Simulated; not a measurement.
## NiI2 (model structure) sheet: optical absorption

Aim: how much light one layer of NiI2 (model structure) absorbs, and at which energies. The structure is a model built here, which may or may not match a known phase.

Calculated with an electronic-structure code; DFT, PBE+U, plane-wave PAW, default files, scalar-relativistic, independent-particle optical response without local fields.

### 1. Starting point

The cell holds 3 atoms: 2 I and 1 Ni. Cell: a = 3.989 Å, b = 3.989 Å, c = 30.429 Å, α = 90.0°, β = 90.0°, γ = 120.0°. All Mg replaced by Ni in a single layer of MgI2. Vacuum lies along c. The height across the vacuum is the one that the program set for its solve, not the one typed.

### 2. Relaxation

The structure was built or cut out here, so it is relaxed before any spectrum is computed.

This step: DFT, PBE+U, plane-wave PAW, default files, scalar-relativistic, relaxation.

The input, input.yaml:

```yaml
crystal:
  lattice:
    - [3.98882578, 0.0, 0.0]
    - [-1.99441289, 3.45442445, 0.0]
    - [0.0, 0.0, 19.44]
  atoms:
    - { symbol: I, position: [0.0, 0.0, 0.58524657] }
    - { symbol: I, position: [0.66666667, 0.33333333, 0.41475343] }
    - { symbol: Ni, position: [0.33333333, 0.66666667, 0.5], spin: 1.0 }
  periodic: [true, true, false]
magnetization:
  spin_polarized: true
kpoints:
  mp_grid: { grid: [8, 8, 1] }
scf:
  occupations: { method: fermi_dirac, width: 0.05 }
hamiltonian:
  xc: pbe
  pseudopotentials: { kind: paw }
  hubbard: [{ species: Ni, l: d, u_eff: 6.2 }]
output:
  forces: true
  stress: true
relax:
  f_tol: 0.02
  max_steps: 50
  cell: {}
```

On the command line:

```sh
dft run input.yaml --threads 4 --pin off --max-ram 8192MiB --backend cpu --events-out ev --progress --plain --runs-dir out
```

Numbers of over 12 decimals in the logs are rounded to 6 here.

Output:

```text
Warning: crystal.periodic: the lattice vector that does not repeat stood 0.000° off the slab's normal, 19.440 Å along it as the deck builds it. The run solves the slab on a vector along the normal, 30.429 Å long, with every atom where it was (on the deck's vector they left 16.13 Å outside them, and the widest stretch free of ions among them is 1.66 Å). A fractional position that the run reports is one of the run's ce [...]
crystal.periodic: the lattice vector that does not repeat stood 0.000° off the slab's normal, 19.440 Å along it as the deck builds it. The run solves the slab on a vector along the normal, 30.429 Å long, with every atom where it was (on the deck's vector they left 16.13 Å outside them, and the widest stretch free of ions among them is 1.66 Å). A fractional position that the run reports is one of the run's cell, which [...]
I: projections on atomic orbitals take those of the free atom [Kr] 4d10 5s2 5p5, of charge +0.00 (hamiltonian.pseudopotentials.projection_atoms); the dataset's partial waves leave at most 9.4e-6 of an orbital's norm unspanned inside its sphere
Ni: projections on atomic orbitals take those of the free atom [Ne] 3s2 3p6 3d8 4s2, of charge +0.00 (hamiltonian.pseudopotentials.projection_atoms); the dataset's partial waves leave at most 1.6e-6 of an orbital's norm unspanned inside its sphere
Engine: dft, aarch64-unknown-linux-gnu
Pseudopotentials: kind: paw
Pseudopotential: I, paw, valence charge 17, recommended cutoff 420 eV (normal), I.paw
Pseudopotential: Ni, paw, valence charge 18, recommended cutoff 420 eV (normal), Ni.paw
Functional definition: PBE
  parameter kappa = 0.804
  parameter beta = 0.066725
  exchange = pbe_x(kappa = kappa, mu = beta*pi^2/3)
  correlation = pbe_c(beta = beta)
Crystal: 3 atoms, lattice volume = 419.281 Å³
Basis set: ecut = 420 eV, 8273 PW (Γ), exchange–correlation on 54×54×432 points (8 copies of the dense FFT grid, shifted against one another)
Bands: 32, of which v1, the nominal top of the filled ones, is band 26 counted from 1 (25 counted from 0)
Symmetry: 12 space group operations
Space group: P-3m1 (ITA 164), of the structure as read, at distance tolerance 7.5e-5 Å
Magnetic group: BNS 164.85 (UNI 1315), of the structure as read, at distance tolerance 7.5e-5 Å
k-points: 10 of 64
Non-local potential: I, projectors of the file, l = 0: 2, l = 1: 2, l = 2: 2, l = 3: 2
Non-local potential: Ni, projectors of the file, l = 0: 3, l = 1: 2, l = 2: 3, l = 3: 1
PAW form: soft (Blöchl's): semilocal exchange-correlation on the pseudo side does not see the compensation charge
PAW one-centre angular grid: I, 590 points (default); XC on 64 Gauss nodes
PAW one-centre angular grid: Ni, 590 points (default); XC on 64 Gauss nodes
Initial density: superposition of atomic densities (neutral atoms: chi_scale 0, normalization atom)
Starting moments: Σ|m| = 1 μB on 1 of 3 sites
Initial wavefunctions: pseudopotential atomic-orbital guess
Functional: x = pbe(κ = 0.804, μ = 0.219515), c = pbe(β = 0.066725)
SCF iter   1: F=—  HF=-20865.352322 eV  |F-HF|=—  |Δ(HF+E_count)|=         —  Δρ=5.90e-2 (↑2.13e-2 ↓5.90e-2)  dr2=2.57e1  dr2_m=1.39e0  M=0.464 μB ∫|m|=0.481 μB  β_m=0.30  ethr=3.10e-3  ⟨swp⟩=19.6  Hψ=4737  notcnv=0
preconditioner: auto → none  [metal: Δε(μ)=0.025 eV  Ē_g=9.870 eV  σ=0.050 eV  W_gap=0.12  n_scr=60 (ndim 8)  ℏωp=8.9 eV  f_vac=0.761  D(μ)=5.80/eV (n_scr^D=14)  sad-step TF]
SCF iter   2: F=—  HF=-20863.524539 eV  |F-HF|=—  |Δ(HF+E_count)|=    1.83e0  Δρ=3.98e-2 (↑8.26e-3 ↓3.98e-2)  dr2=4.52e0  dr2_m=1.21e0  M=1.959 μB ∫|m|=1.991 μB  β_m=1.00  ethr=3.10e-3  ⟨swp⟩=4.5  Hψ=1741  notcnv=0  defer=18
preconditioner: auto → Resta (q_TF=auto, 1.927 Å⁻¹)  ε∞=2.0  [insulator: Δε(μ)=0.137 eV  Ē_g=8.749 eV  σ=0.050 eV  W_gap=0.54  n_scr=60 (ndim 8)  ℏωp=8.9 eV  f_vac=0.759  D(μ)=0.70/eV (n_scr^D=4)  ε∞_Penn≈2.0  vacuum switching on, ρ_ref=5.6e-3 e/Å³]
spin=Collinear: Resta preconditioning applied to the charge; magnetization (m = ρ↑ − ρ↓) channel mixes plain (no charge-response kernel on spin).
SCF iter   3: F=—  HF=-20863.092341 eV  |F-HF|=—  |Δ(HF+E_count)|=   4.32e-1  Δρ=7.72e-3 (↑7.72e-3 ↓7.10e-3)  dr2=3.12e-1  dr2_m=5.64e-3  M=1.996 μB ∫|m|=2.051 μB  β_m=0.30  ethr=3.10e-3  ⟨swp⟩=2.9  Hψ=1594  notcnv=0  defer=18
SCF iter   4: F=—  HF=-20863.559287 eV  |F-HF|=—  |Δ(HF+E_count)|=   4.67e-1  Δρ=4.27e-3 (↑3.66e-3 ↓4.27e-3)  dr2=6.65e-2  dr2_m=2.26e-3  M=1.999 μB ∫|m|=2.057 μB  β_m=1.00  ethr=6.01e-4  ⟨swp⟩=3.0  Hψ=1532  notcnv=0  defer=20
SCF iter   5: F=—  HF=-20863.851144 eV  |F-HF|=—  |Δ(HF+E_count)|=   2.92e-1  Δρ=1.38e-3 (↑1.38e-3 ↓1.14e-3)  dr2=3.55e-3  dr2_m=3.46e-3  M=2.000 μB ∫|m|=2.071 μB  β_m=1.00  ethr=1.28e-4  ⟨swp⟩=3.2  Hψ=1491  notcnv=0  defer=20
SCF iter   6: F=—  HF=-20864.034285 eV  |F-HF|=—  |Δ(HF+E_count)|=   1.83e-1  Δρ=5.11e-3 (↑3.00e-4 ↓5.11e-3)  dr2=1.15e-1  dr2_m=2.68e-2  M=2.000 μB ∫|m|=2.077 μB  β_m=1.00  ethr=6.82e-6  ⟨swp⟩=3.0  Hψ=1494  notcnv=0  defer=20
SCF iter   7: F=—  HF=-20864.142256 eV  |F-HF|=—  |Δ(HF+E_count)|=   1.08e-1  Δρ=3.93e-3 (↑1.39e-3 ↓3.93e-3)  dr2=1.17e-1  dr2_m=6.23e-3  M=2.000 μB ∫|m|=2.072 μB  β_m=1.00  ethr=6.82e-6  ⟨swp⟩=3.8  Hψ=1497  notcnv=0  defer=20
SCF iter   8: F=—  HF=-20864.273309 eV  |F-HF|=—  |Δ(HF+E_count)|=   1.31e-1  Δρ=9.16e-3 (↑1.85e-3 ↓9.16e-3)  dr2=5.74e-1  dr2_m=5.19e-2  M=2.000 μB ∫|m|=2.062 μB  β_m=0.30  ethr=6.82e-6  ⟨swp⟩=4.5  Hψ=2015  notcnv=0  defer=20
SCF iter   9: F=—  HF=-20864.253612 eV  |F-HF|=—  |Δ(HF+E_count)|=   1.97e-2  Δρ=3.54e-3 (↑2.19e-4 ↓3.54e-3)  dr2=6.08e-2  dr2_m=1.31e-2  M=2.000 μB ∫|m|=2.071 μB  β_m=1.00  ethr=6.82e-6  ⟨swp⟩=4.0  Hψ=1940  notcnv=0  defer=20
SCF iter  10: F=—  HF=-20864.283174 eV  |F-HF|=—  |Δ(HF+E_count)|=   2.96e-2  Δρ=4.22e-4 (↑4.00e-4 ↓4.22e-4)  dr2=2.98e-3  dr2_m=1.07e-5  M=2.000 μB ∫|m|=2.067 μB  β_m=0.30  ethr=6.82e-6  ⟨swp⟩=3.0  Hψ=1511  notcnv=0  defer=20
SCF iter  11: F=—  HF=-20864.316397 eV  |F-HF|=—  |Δ(HF+E_count)|=   3.32e-2  Δρ=1.10e-3 (↑9.14e-5 ↓1.10e-3)  dr2=5.29e-3  dr2_m=1.26e-3  M=2.000 μB ∫|m|=2.067 μB  β_m=1.00  ethr=5.73e-6  ⟨swp⟩=2.7  Hψ=1330  notcnv=0  defer=20
SCF iter  12: F=—  HF=-20864.334855 eV  |F-HF|=—  |Δ(HF+E_count)|=   1.85e-2  Δρ=9.27e-4 (↑4.47e-4 ↓9.27e-4)  dr2=9.20e-3  dr2_m=2.29e-4  M=2.000 μB ∫|m|=2.065 μB  β_m=0.30  ethr=5.73e-6  ⟨swp⟩=3.1  Hψ=1435  notcnv=0  defer=20
SCF iter  13: F=—  HF=-20864.346974 eV  |F-HF|=—  |Δ(HF+E_count)|=   1.21e-2  Δρ=1.86e-3 (↑4.19e-5 ↓1.86e-3)  dr2=1.63e-2  dr2_m=3.34e-3  M=2.000 μB ∫|m|=2.067 μB  β_m=1.00  ethr=5.73e-6  ⟨swp⟩=2.9  Hψ=1418  notcnv=0  defer=20
[...]
SCF iter  14: F=—  HF=-20864.396381 eV  |F-HF|=—  |Δ(HF+E_count)|=   8.96e-3  Δρ=4.82e-4 (↑2.99e-5 ↓4.82e-4)  dr2=9.04e-4  dr2_m=2.48e-4  M=2.000 μB ∫|m|=2.066 μB  β_m=1.00  ethr=1.67e-6  ⟨swp⟩=2.9  Hψ=1297  notcnv=0  defer=20
SCF iter  15: F=—  HF=-20864.401964 eV  |F-HF|=—  |Δ(HF+E_count)|=   5.58e-3  Δρ=7.39e-4 (↑9.21e-5 ↓7.39e-4)  dr2=3.13e-3  dr2_m=4.09e-4  M=2.000 μB ∫|m|=2.066 μB  β_m=1.00  ethr=1.67e-6  ⟨swp⟩=2.2  Hψ=839  notcnv=0  defer=20
SCF iter  16: F=—  HF=-20864.405147 eV  |F-HF|=—  |Δ(HF+E_count)|=   3.18e-3  Δρ=2.73e-4 (↑1.17e-4 ↓2.73e-4)  dr2=6.42e-4  dr2_m=2.41e-5  M=2.000 μB ∫|m|=2.066 μB  β_m=0.30  ethr=1.67e-6  ⟨swp⟩=3.0  Hψ=1016  notcnv=0  defer=20
Mixer restart at iter 16: flushing history
spin-set hold released at iteration 16 (site moments' squared step at or under half its running peak, from the soft ceiling on): the magnetisation degrees of freedom join the quasi-Newton model from the next iteration; the mixer history was flushed
SCF iter  17: F=—  HF=-20864.407868 eV  |F-HF|=—  |Δ(HF+E_count)|=   2.72e-3  Δρ=3.01e-4 (↑7.36e-5 ↓3.01e-4)  dr2=3.78e-4  dr2_m=1.21e-4  M=2.000 μB ∫|m|=2.066 μB  β_m=0.55  ethr=1.23e-6  ⟨swp⟩=2.4  Hψ=1221  notcnv=0  defer=20
SCF iter  18: F=—  HF=-20864.412257 eV  |F-HF|=—  |Δ(HF+E_count)|=   4.39e-3  Δρ=7.62e-4 (↑4.95e-5 ↓7.62e-4)  dr2=2.30e-3  dr2_m=5.26e-4  M=2.000 μB ∫|m|=2.066 μB  β_m=0.73  ethr=7.26e-7  ⟨swp⟩=3.1  Hψ=1369  notcnv=0  defer=20
SCF iter  19: F=—  HF=-20864.412420 eV  |F-HF|=—  |Δ(HF+E_count)|=   1.63e-4  Δρ=5.64e-4 (↑2.99e-4 ↓5.64e-4)  dr2=2.95e-3  dr2_m=7.65e-5  M=2.000 μB ∫|m|=2.065 μB  β_m=0.58  ethr=7.26e-7  ⟨swp⟩=3.9  Hψ=1463  notcnv=0  defer=20
SCF iter  20: F=—  HF=-20864.412204 eV  |F-HF|=—  |Δ(HF+E_count)|=   2.16e-4  Δρ=2.34e-4 (↑1.51e-4 ↓2.34e-4)  dr2=4.57e-4  dr2_m=8.84e-6  M=2.000 μB ∫|m|=2.065 μB  β_m=0.60  ethr=7.26e-7  ⟨swp⟩=3.0  Hψ=1211  notcnv=0  defer=20
SCF iter  21: F=—  HF=-20864.412160 eV  |F-HF|=—  |Δ(HF+E_count)|=   4.36e-5  Δρ=6.26e-5 (↑3.81e-5 ↓6.26e-5)  dr2=3.24e-5  dr2_m=1.22e-6  M=2.000 μB ∫|m|=2.065 μB  β_m=0.80  ethr=7.26e-7  ⟨swp⟩=2.2  Hψ=871  notcnv=0  defer=20
SCF iter  22: F=—  HF=-20864.412159 eV  |F-HF|=—  |Δ(HF+E_count)|=   6.71e-7  Δρ=2.67e-5 (↑8.04e-6 ↓2.67e-5)  dr2=2.70e-6  dr2_m=5.01e-7  M=2.000 μB ∫|m|=2.065 μB  β_m=0.90  ethr=6.23e-8  ⟨swp⟩=2.5  Hψ=1014  notcnv=0  defer=20
SCF iter  23: F=—  HF=-20864.412161 eV  |F-HF|=—  |Δ(HF+E_count)|=   2.03e-6  Δρ=9.55e-6 (↑4.85e-6 ↓9.55e-6)  dr2=5.32e-7  dr2_m=5.83e-8  M=2.000 μB ∫|m|=2.065 μB  β_m=0.88  ethr=5.19e-9  ⟨swp⟩=3.0  Hψ=1324  notcnv=0  defer=20
SCF iter  24: F=-20864.412162 eV  HF=-20864.412162 eV  |F-HF|=9.83e-8  |Δ(HF+E_count)|=   2.62e-7  Δρ=3.57e-6 (↑2.25e-6 ↓3.57e-6)  dr2=8.43e-8  dr2_m=3.17e-9  M=2.000 μB ∫|m|=2.065 μB  ethr=1.92e-10  ⟨swp⟩=2.8  Hψ=2411  notcnv=0
SCF 1 converged in 24 iterations: F = -20864.412162 eV  dr2 = 8.43e-8
Symmetry: 4 space group operations
k-points: 21 of 64
Initial density: read from a saved state, or passed on in memory by an earlier SCF of this step, an earlier step, the calling program or the single point that the run made first
Initial wavefunctions: those read from a saved state, or passed on in memory by an earlier step or the calling program
iter 1 solved again at ethr=1.62e-10 eV; its pass at ethr=1.92e-6 eV (dr2=8.44e-8 eV) is discarded
SCF iter   1: F=—  HF=-20864.412162 eV  |F-HF|=—  |Δ(HF+E_count)|=         —  Δρ=3.57e-6 (↑2.26e-6 ↓3.57e-6)  dr2=8.44e-8  dr2_m=3.17e-9  M=2.000 μB ∫|m|=2.065 μB  ethr=1.62e-10  ⟨swp⟩=1.4  Hψ=8162  notcnv=0
preconditioner: auto → Resta (q_TF=auto, 1.923 Å⁻¹)  ε∞=1.8  [insulator: Δε(μ)=1.544 eV  Ē_g=10.116 eV  σ=0.050 eV  W_gap=1.00  n_scr=60 (ndim 8)  ℏωp=8.8 eV  f_vac=0.769  D(μ)=0.00/eV (n_scr^D=0)  ε∞_Penn≈1.8  vacuum switching on, ρ_ref=7.4e-3 e/Å³]
spin=Collinear: Resta preconditioning applied to the charge; magnetization (m = ρ↑ − ρ↓) channel mixes plain (no charge-response kernel on spin).
SCF iter   2: F=—  HF=-20864.410308 eV  |F-HF|=—  |Δ(HF+E_count)|=   1.85e-3  Δρ=2.08e-3 (↑6.00e-4 ↓2.08e-3)  dr2=3.17e-2  dr2_m=2.22e-3  M=2.000 μB ∫|m|=2.063 μB  ethr=1.92e-6  ⟨swp⟩=1.9  Hψ=7701  notcnv=0
SCF iter   3: F=—  HF=-20864.412129 eV  |F-HF|=—  |Δ(HF+E_count)|=   1.82e-3  Δρ=5.31e-5 (↑2.01e-5 ↓5.31e-5)  dr2=5.76e-5  dr2_m=3.06e-6  M=2.000 μB ∫|m|=2.065 μB  ethr=1.92e-6  ⟨swp⟩=1.6  Hψ=3402  notcnv=0
SCF iter   4: F=-20864.412162 eV  HF=-20864.412162 eV  |F-HF|=1.99e-9  |Δ(HF+E_count)|=   3.24e-5  Δρ=1.65e-6 (↑7.94e-7 ↓1.65e-6)  dr2=1.67e-8  dr2_m=3.50e-9  M=2.000 μB ∫|m|=2.065 μB  ethr=1.92e-10  ⟨swp⟩=3.0  Hψ=3625  notcnv=0
SCF 2 converged in 4 iterations: F = -20864.412162 eV  dr2 = 1.67e-8
a single-point calculation of the run's input, under the relaxation's own `scf.mixing.negative_modes` where the relaxation goes by `scf.lower_state_search: light` itself or types `scf.max_iter`, was made at the relaxed geometry, from the atoms, in 28 SCF iterations in all. It converged +0.0 meV from the relaxation's final energy, with moments (0.14, 0.14, 1.56 Bohr magnetons, atom by atom), which does not count as lower, and the relaxation's result stands. No further magnetic order was relaxed to its end, and one can end lower (see `relax.adjacent_minimum`).
SCF converged after 12 iterations
an eigenvalue changed by more than its tolerance at an iteration that met the thresholds in force, so the SCF went on 2 times, its first undamped step at iteration 11: the last check found none over its tolerance
Magnetization: 2.0000 μB (27.0000 up, 25.0000 down)
Absolute magnetization: 2.0640 μB (∫|ρ↑−ρ↓|, with the PAW one-centre terms)
Spin contamination: 0.0032 ħ² per cell (⟨S²⟩ above its minimum at these occupations)
Per-site moments (μB) at R_I (Å): [(0.139305, 1.153743), (0.139305, 1.153743), (1.562301, 1.153743)]
Free energy (F): -20864.412162 eV
Harris-Foulkes:  -20864.412162 eV  (|F-HF|=2.91e-11)
Internal energy: -20864.412162 eV  (E = F + TS)
E sigma→0 (E₀):  -20864.412162 eV
Entropy (-TS):   -0.000000 eV (-0.000 meV/atom)
Fermi energy:    -5.177084 eV
--- Per-component energies (eV) ---
  E_band       = -1899.126642
  E_kinetic    = 652.085953
  E_local      = -114351.410054  (includes V_loc(G=0)·N_el)
  E_nonlocal   = 460.160098
  E_hartree    = 56544.031206
  E_xc         = -337.192163
  E_vxc        = -361.468129  (∫ρ·V_xc dr)
  E_hubbard    = 1.191874  (on-site DFT+U / exact-exchange correction)
  E_vhub       = -23.794877  (the Hubbard potential's part of the band-sum identity)
  E_paw        = -11265.352008  (= ΣΔE_a)
  E_vpaw       = -1362.762410  (= ΣTr[D̂ρ^β])
  E_aug_tail   = 0.000493  (compensation charges beyond the density's cutoff)
  E_ewald      = 47432.072439
  E_smearing   = -0.000000  (= −TS)
  E_closure    = -0.000000  (closes the sum)
  Σ components = -20864.412162   (vs F -20864.412162, Δ=0.00e0)
--- Forces (eV/Å), atoms counted from 1 ---
  atom   1  I      0.00000000    -0.00000000    -0.00059798
  atom   2  I      0.00000000     0.00000000     0.00059798
  atom   3  Ni     0.00000000     0.00000000     0.00000000
  max |Σ_I F_I| component: 1.35e-28 eV/Å
--- 2D stress c σ (N/m, compression-positive) ---
        0.005826       0.000000       0.000000
        0.000000       0.005826       0.000000
        0.000000       0.000000       0.000000
  P = ½ c Tr σ = 0.0058 N/m
--- Relaxed structure (5 steps of the walk, 4 accepted, 1 SCFs on fresh bases) ---
  F+E_penalty+E_count = -20864.41216160 eV   max|allowed force component| = 5.980e-4 eV/Å   (the final SCF, on the basis selected at the relaxed cell)
  cell:  # Å, volume = 424.5914 Å³
    - [4.014007, 0.0, 0]
    - [-2.007003, 3.476232, 0]
    - [0, 0, 30.4287732832]
  atoms:
    - { symbol: I, position: [0, 0, 0.370897] }
    - { symbol: I, position: [0.666667, 0.333333, 0.267972] }
    - { symbol: Ni, position: [0.333333, 0.666667, 0.319435] }
```

It took 64 s on 4 threads of Arm Neoverse V2, shared host; peak memory 1.6 GiB; 4 min of CPU time.

With the open boundary the program solves in a cell lengthened to 30.4 Å along the normal; volumes below are of that cell.

The steps of the relaxation:

```tsv
step	energy less that of the first step (eV)	largest force component (eV/Å)	volume (Å³)
1	0.0000	0.4610	419.28
2	0.0032	0.5300	430.30
3	-0.0407	0.0284	420.92
4	-0.0414	0.0007	422.65
5	-0.0415	0.0005	424.59
6*	-0.0417	0.0006	424.59
6*	-0.0417	0.0006	424.59
```

Relaxation steps marked * repeat the geometry before them on a plane-wave basis chosen anew for their cell, so energy and pressure can jump there. Relaxation step 2 was tried and not accepted.

```tsv
cell as run	before	after	change
a (Å)	3.989	4.014	+0.6 %
b (Å)	3.989	4.014	+0.6 %
```

The atoms that moved most (Å, along periodic axes as changes of fractional coordinates times the final cell, across vacuum about the mean position):

```tsv
atom	dx	dy	dz	length
I1	0.000	0.000	-0.091	0.091
I2	0.000	0.000	0.091	0.091
```

The relaxed structure:

```xyz
3
Lattice="4.0140 0.0000 0.0000 -2.0070 3.4762 0.0000 0.0000 0.0000 30.4288" Properties=species:S:1:pos:R:3
I     0.0000    0.0000   11.2859
I     2.0070    1.1587    8.1541
Ni    0.0000    2.3175    9.7200
```

The relaxation ends with a largest force component of 6.0e-4 eV/Å.

[end of part 1 of 2]

[Logs are printed without paths, hosts, clocks, repeated set-up lines and the standing remarks that a program may print on its own settings, such as how far it seeks lower states.]

[Hosts, paths, dates, database ids (printed as entryN), source tags and the programs' standing remarks are cut or masked in the printed files.]
